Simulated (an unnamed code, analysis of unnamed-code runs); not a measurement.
# Migration in BaSnF6 (R-3): V_F hop (2.7 Å), charge +1, part 2 of 2

Aim: the barrier of one jump in BaSnF6 (R-3) at charge +1: V_F hop (2.7 Å). The model is a cell of 64 host atoms with 1 F taken out; F is the atom that moves.

unnamed code; plane-wave PAW DFT, PBEsol; nudged elastic band between two relaxed defect structures at fixed charge in a uniform background.

So far, barrier forward (eV): step 4 (nudged elastic band, charge +1, PBEsol) 0.0589; step 6 (barrier from single points, PBEsol, denser k-mesh) 0.0590; step 8 (barrier from single points, LDA, LDA PBEsol, analysis of unnamed-code runs) 0.0301.

**9. Single point at the top of the path, PBEsol**

A single point at the top of the band gives the levels near the gap and the populations there.

This step: plane-wave PAW DFT, PBEsol; single point of a defect supercell on a structure of the PBEsol path.

Contents of qp1.top.probe/input.yaml:

```yaml
crystal:
  lattice:
    - [7.42103056, 4.28453396, 4.90544126]
    - [-7.42103056, 4.28453396, 4.90544126]
    - [0.0, -8.56906801, 4.90544117]
  atoms:
    - { symbol: Ba, position: [0.00496273, 0.00313985, -0.0026622] }
    - { symbol: Sn, position: [0.2545684, 0.24902502, 0.25161268] }
[... 18 atom lines left out ...]
    - { symbol: F, position: [0.42626566, 0.70333622, 0.35672731] }
[... 16 atom lines left out ...]
    - { symbol: F, position: [0.71023251, 0.38574086, 0.39823089] }
    - { symbol: F, position: [0.88186202, 0.40998892, 0.20960079] }
    - { symbol: F, position: [0.58510855, 0.28160678, 0.12154498] }
[... 5 atom lines left out ...]
    - { symbol: F, position: [0.72180609, 0.37680509, 0.91496402] }
[... 2 atom lines left out ...]
    - { symbol: Ba, position: [0.48579614, 0.49091507, -0.01216466] }
    - { symbol: Sn, position: [0.74841333, 0.77305079, 0.25496379] }
    - { symbol: F, position: [0.70511015, 0.57989654, 0.17635132] }
    - { symbol: F, position: [0.91016698, 0.72960283, 0.36877405] }
    - { symbol: F, position: [0.7050016, 0.86980787, 0.4227653] }
    - { symbol: F, position: [0.87117516, 0.92256883, 0.20789914] }
    - { symbol: F, position: [0.58413685, 0.78948484, 0.13140458] }
[... 7 atom lines left out ...]
    - { symbol: F, position: [0.58304403, 0.78504422, 0.6333831] }
total_charge: 1
basis:
  ecutwfc: 420
  xc_grid: 2
hamiltonian:
  xc: pbesol
kpoints:
  mp_grid: { grid: [1, 1, 1], shift: [0.25, 0.25, 0.25] }
scf:
  occupations: { method: fixed }
  max_iter: 150
output:
  forces: true
  eigenvalues: true
  eigenstates: { localisation: true }
  populations: true
  write_density: true
  write_potential: true
  volumetric_format: npy
  elf: true
checkpoint:
  write: "../qp1.top.probe.run"
  compress: false
  write_wavefunctions: false
  write_every: 100000
```

Started as:

```bash
$ dft run input.yaml --threads 8 --pin off --max-ram 26378MiB --backend cpu --events-out ev --progress --plain --runs-dir out
```

It took 17 s on 8 threads of Arm Neoverse V1, shared host; peak memory 1.9 GiB; 2.1 min of CPU time.

Read from the output:

| Property | Result |
| --- | --- |
| free energy | -132188.9188 eV |

States next to the filling edge at the first k-point, on the run's own zero (eigenstates.tsv). The participation number counts the atoms that a state is spread over, of 63; bands count from 0.

```
spin  band  energy (eV)  occupation  participation  largest share on  share
both   254        3.124        2.00           26.5               F37   0.07
both   255        3.135        2.00           15.7               F36   0.18
both   256        3.176        2.00           23.8                F7   0.10
both   257        3.201        2.00           24.4               F23   0.07
both   258        3.218        2.00           25.7               F39   0.08
both   259        3.290        2.00           17.1               F39   0.14
both   260        7.995        0.00            5.8              Sn50   0.33
both   261        9.108        0.00           38.7              Sn10   0.08
both   262        9.419        0.00           22.6              Sn57   0.13
both   263        9.461        0.00           32.6              Sn18   0.08
both   264        9.506        0.00           17.1              Sn10   0.17
```

Under PBEsol at one point at (¼, ¼, ¼), the highest filled state is spread over 17 of 63 atoms, and the lowest empty one, 4.70 eV above it, is spread over 6 of 63 atoms.

Valence electrons by atom (Löwdin), nearest atoms first, with the excess over far atoms of the same element, which can also hold differences between inequivalent host sites (the log counts sites from 0):

```
atom  distance from the centre (Å)  electrons  excess
 F51                          0.25      7.518  -0.048
Sn50                          1.68     12.010  -0.041
 F55                          2.40      7.521  -0.045
 F52                          2.56      7.537  -0.029
 F39                          2.75      7.569   0.002
Ba49                          2.76      8.173  -0.001
 F38                          3.22      7.572   0.005
 F40                          3.22      7.566   0.000
```

Electrostatic potential energy in the bc plane at fractional x = 0.710, through the centre, with atoms of Sn and F within 0.45 Å of it. With pseudopotentials it is smooth inside the atoms' cores, unlike the true potential.

Ten even steps from '0' (-32 eV) to '9' (12 eV), each cell a mean:
```
9999999998448999999999952389
9999999982004999999999700069
9999998881016999999988610289
9999876666579999998765666899
9987755545899999987456558999
9988658964799999985599647999
9998558855899999985588558999
9998744457899999986444578999
9998876788999999988777899999
9987899999999999877899999999
9998999999999999878999999999
9999999999999999999999999999
9999999999768999999999951279
9999999995003999999999700059
9999999882003999999888710289
9999887665237999998765556899
9987754546799999998545546899
9987648964799999887469955899
9998559965799994115468746899
9998645546899970005544458999
9998876678999982138876789999
9998888899999998899988999999
9998899999999999999999999999
9999999999999999999999999999
```
Columns run along b (9.9 Å; values clipped at the 3rd and 97th percentile), rows up along c (9.9 Å). Atoms in or near the plane, at fractional coordinates: Sn at (0.25, 0.24), F at (0.39, 0.40), Sn at (0.25, 0.75), F at (0.38, 0.91), Sn at (0.77, 0.25), F at (0.58, 0.18), F at (0.87, 0.42), Sn at (0.75, 0.75), F at (0.87, 0.92).

Valence density in the bc plane at fractional x = 0.710, through the centre, with atoms of Sn and F within 0.45 Å of it. It is the smooth field of the valence electrons, not physical close to the nuclei.

Ten steps, logarithmic in the rise over the least value, from '_' (0 e/Å³) to '@' (11 e/Å³), each cell a mean:
```
______..________::==****==::______________..--**##**==..
______________..--##@@@@**::______________::++%%@@%%++::
____..........::==##@@%%++::____..........::++##%%##==..
__::------::::----++++==::..__..::::::::----==++++==::__
..::========++**++--::..____..::------==**##++--::..____
..::--====**%%%%##==..______..::----==**%%%%##==..______
__..::::--**##%%**--..________....::--**%%%%**--..______
____..::::==++++==::..__________..::--==++++--::..______
__..::----::::::::....________..::------::::::..________
__::--====::......____________::==++==--......__________
__::--==--::__________________::==++==::..______________
__..::::..__________......____..::--::..____..::----::..
________________..::==++==::______________..--**####==::
________________::++%%@@##--..____________..==%%@@@@**::
____......____..--**@@@@##--..__________..::==##%%##==..
__::----::::::::--++##**==::__________..::--====++--::__
..--====--==++**++==----..______......::++****++--..____
..--======++%%%%##==::..____..--====--==##%%%%**--..____
__..::::--**%%%%**--..____..--**%%##++==##%%##++::..____
____..::::==****==::..____..++%%@@%%++--==++==--..______
__..::::--------::..______..==##%%##==::::::::....______
__..--====::......__________::--==--..____....__________
__::--==--::..________________....______________________
__..::::::..______..::::..__________________..::--::..__
```
Columns run along b (9.9 Å), rows up along c (9.9 Å). Atoms in or near the plane, at fractional coordinates: Sn at (0.25, 0.24), F at (0.39, 0.40), Sn at (0.25, 0.75), F at (0.38, 0.91), Sn at (0.77, 0.25), F at (0.58, 0.18), F at (0.87, 0.42), Sn at (0.75, 0.75), F at (0.87, 0.92).

ELF in the bc plane at fractional x = 0.710, through the centre, with atoms of Sn and F within 0.45 Å of it. It is the smooth field of the valence electrons, not physical close to the nuclei.

Values, 13 rows by 16 columns, each cell a mean:
```
0.02 0.06 0.06 0.02 0.30 0.75 0.75 0.59 0.06 0.01 0.01 0.03 0.45 0.76 0.75 0.49
0.09 0.35 0.27 0.09 0.31 0.69 0.74 0.46 0.07 0.28 0.18 0.09 0.36 0.68 0.73 0.35
0.36 0.68 0.41 0.16 0.15 0.23 0.24 0.05 0.30 0.58 0.30 0.15 0.14 0.22 0.18 0.03
0.15 0.27 0.18 0.12 0.11 0.15 0.04 0.01 0.14 0.23 0.17 0.11 0.11 0.15 0.04 0.01
0.08 0.31 0.32 0.16 0.15 0.13 0.03 0.01 0.07 0.31 0.35 0.17 0.14 0.11 0.03 0.01
0.21 0.67 0.63 0.17 0.05 0.04 0.02 0.01 0.22 0.70 0.70 0.23 0.04 0.05 0.07 0.02
0.05 0.26 0.24 0.05 0.06 0.37 0.55 0.29 0.06 0.33 0.36 0.07 0.19 0.63 0.70 0.34
0.03 0.09 0.08 0.03 0.28 0.75 0.69 0.72 0.13 0.01 0.02 0.05 0.46 0.72 0.72 0.55
0.26 0.62 0.43 0.15 0.20 0.53 0.68 0.47 0.06 0.06 0.07 0.16 0.21 0.40 0.46 0.14
0.37 0.60 0.32 0.12 0.10 0.17 0.11 0.04 0.39 0.63 0.38 0.17 0.06 0.17 0.09 0.03
0.06 0.13 0.15 0.16 0.15 0.14 0.04 0.15 0.76 0.66 0.62 0.18 0.16 0.16 0.06 0.01
0.14 0.51 0.51 0.16 0.11 0.09 0.02 0.09 0.58 0.72 0.43 0.09 0.12 0.09 0.02 0.01
0.13 0.55 0.55 0.14 0.03 0.17 0.28 0.11 0.05 0.10 0.04 0.01 0.06 0.26 0.33 0.09
```
Columns run along b (9.9 Å), rows up along c (9.9 Å). Atoms in or near the plane, at fractional coordinates: Sn at (0.25, 0.24), F at (0.39, 0.40), Sn at (0.25, 0.75), F at (0.38, 0.91), Sn at (0.77, 0.25), F at (0.58, 0.18), F at (0.87, 0.42), Sn at (0.75, 0.75), F at (0.87, 0.92).

The distance between the highest filled and the lowest empty level goes from 4.65 eV at the start to 4.70 eV at the top.

**10. Summary of results**

| Property | Result |
| --- | --- |
| barrier forward | 0.06 eV |
| barrier backward | 0.06 eV |
| end less start | 0.00 eV |
| hop length | 2.14 Å |
| band iterations, as the log counts them | 6 |
| barrier from single points, PBEsol, denser k-mesh | 0.06 eV |
| barrier from single points, LDA | 0.03 eV |

**Reading.** The top of the band lies 0.06 eV above the start and 0.06 eV above the end. Across functionals on this path (PBEsol 0.059 and LDA 0.030 eV) the forward values spread by 0.029 eV. The order of the top as a saddle was not checked for all atoms, so a bent path could be lower. No image-charge correction is applied; it largely cancels along a path if the charge stays localised alike. Keep in mind: one k-point off the zone centre stands for the whole zone; spin–orbit coupling, which can matter with heavy atoms, is left out.

[Logs are printed without paths, hosts, clocks, repeated set-up lines and the standing remarks that a program may print on its own settings, such as how far it seeks lower states.]

[Hosts, paths, dates, database ids (printed as entryN), source tags and the programs' standing remarks are cut or masked in the printed files.]
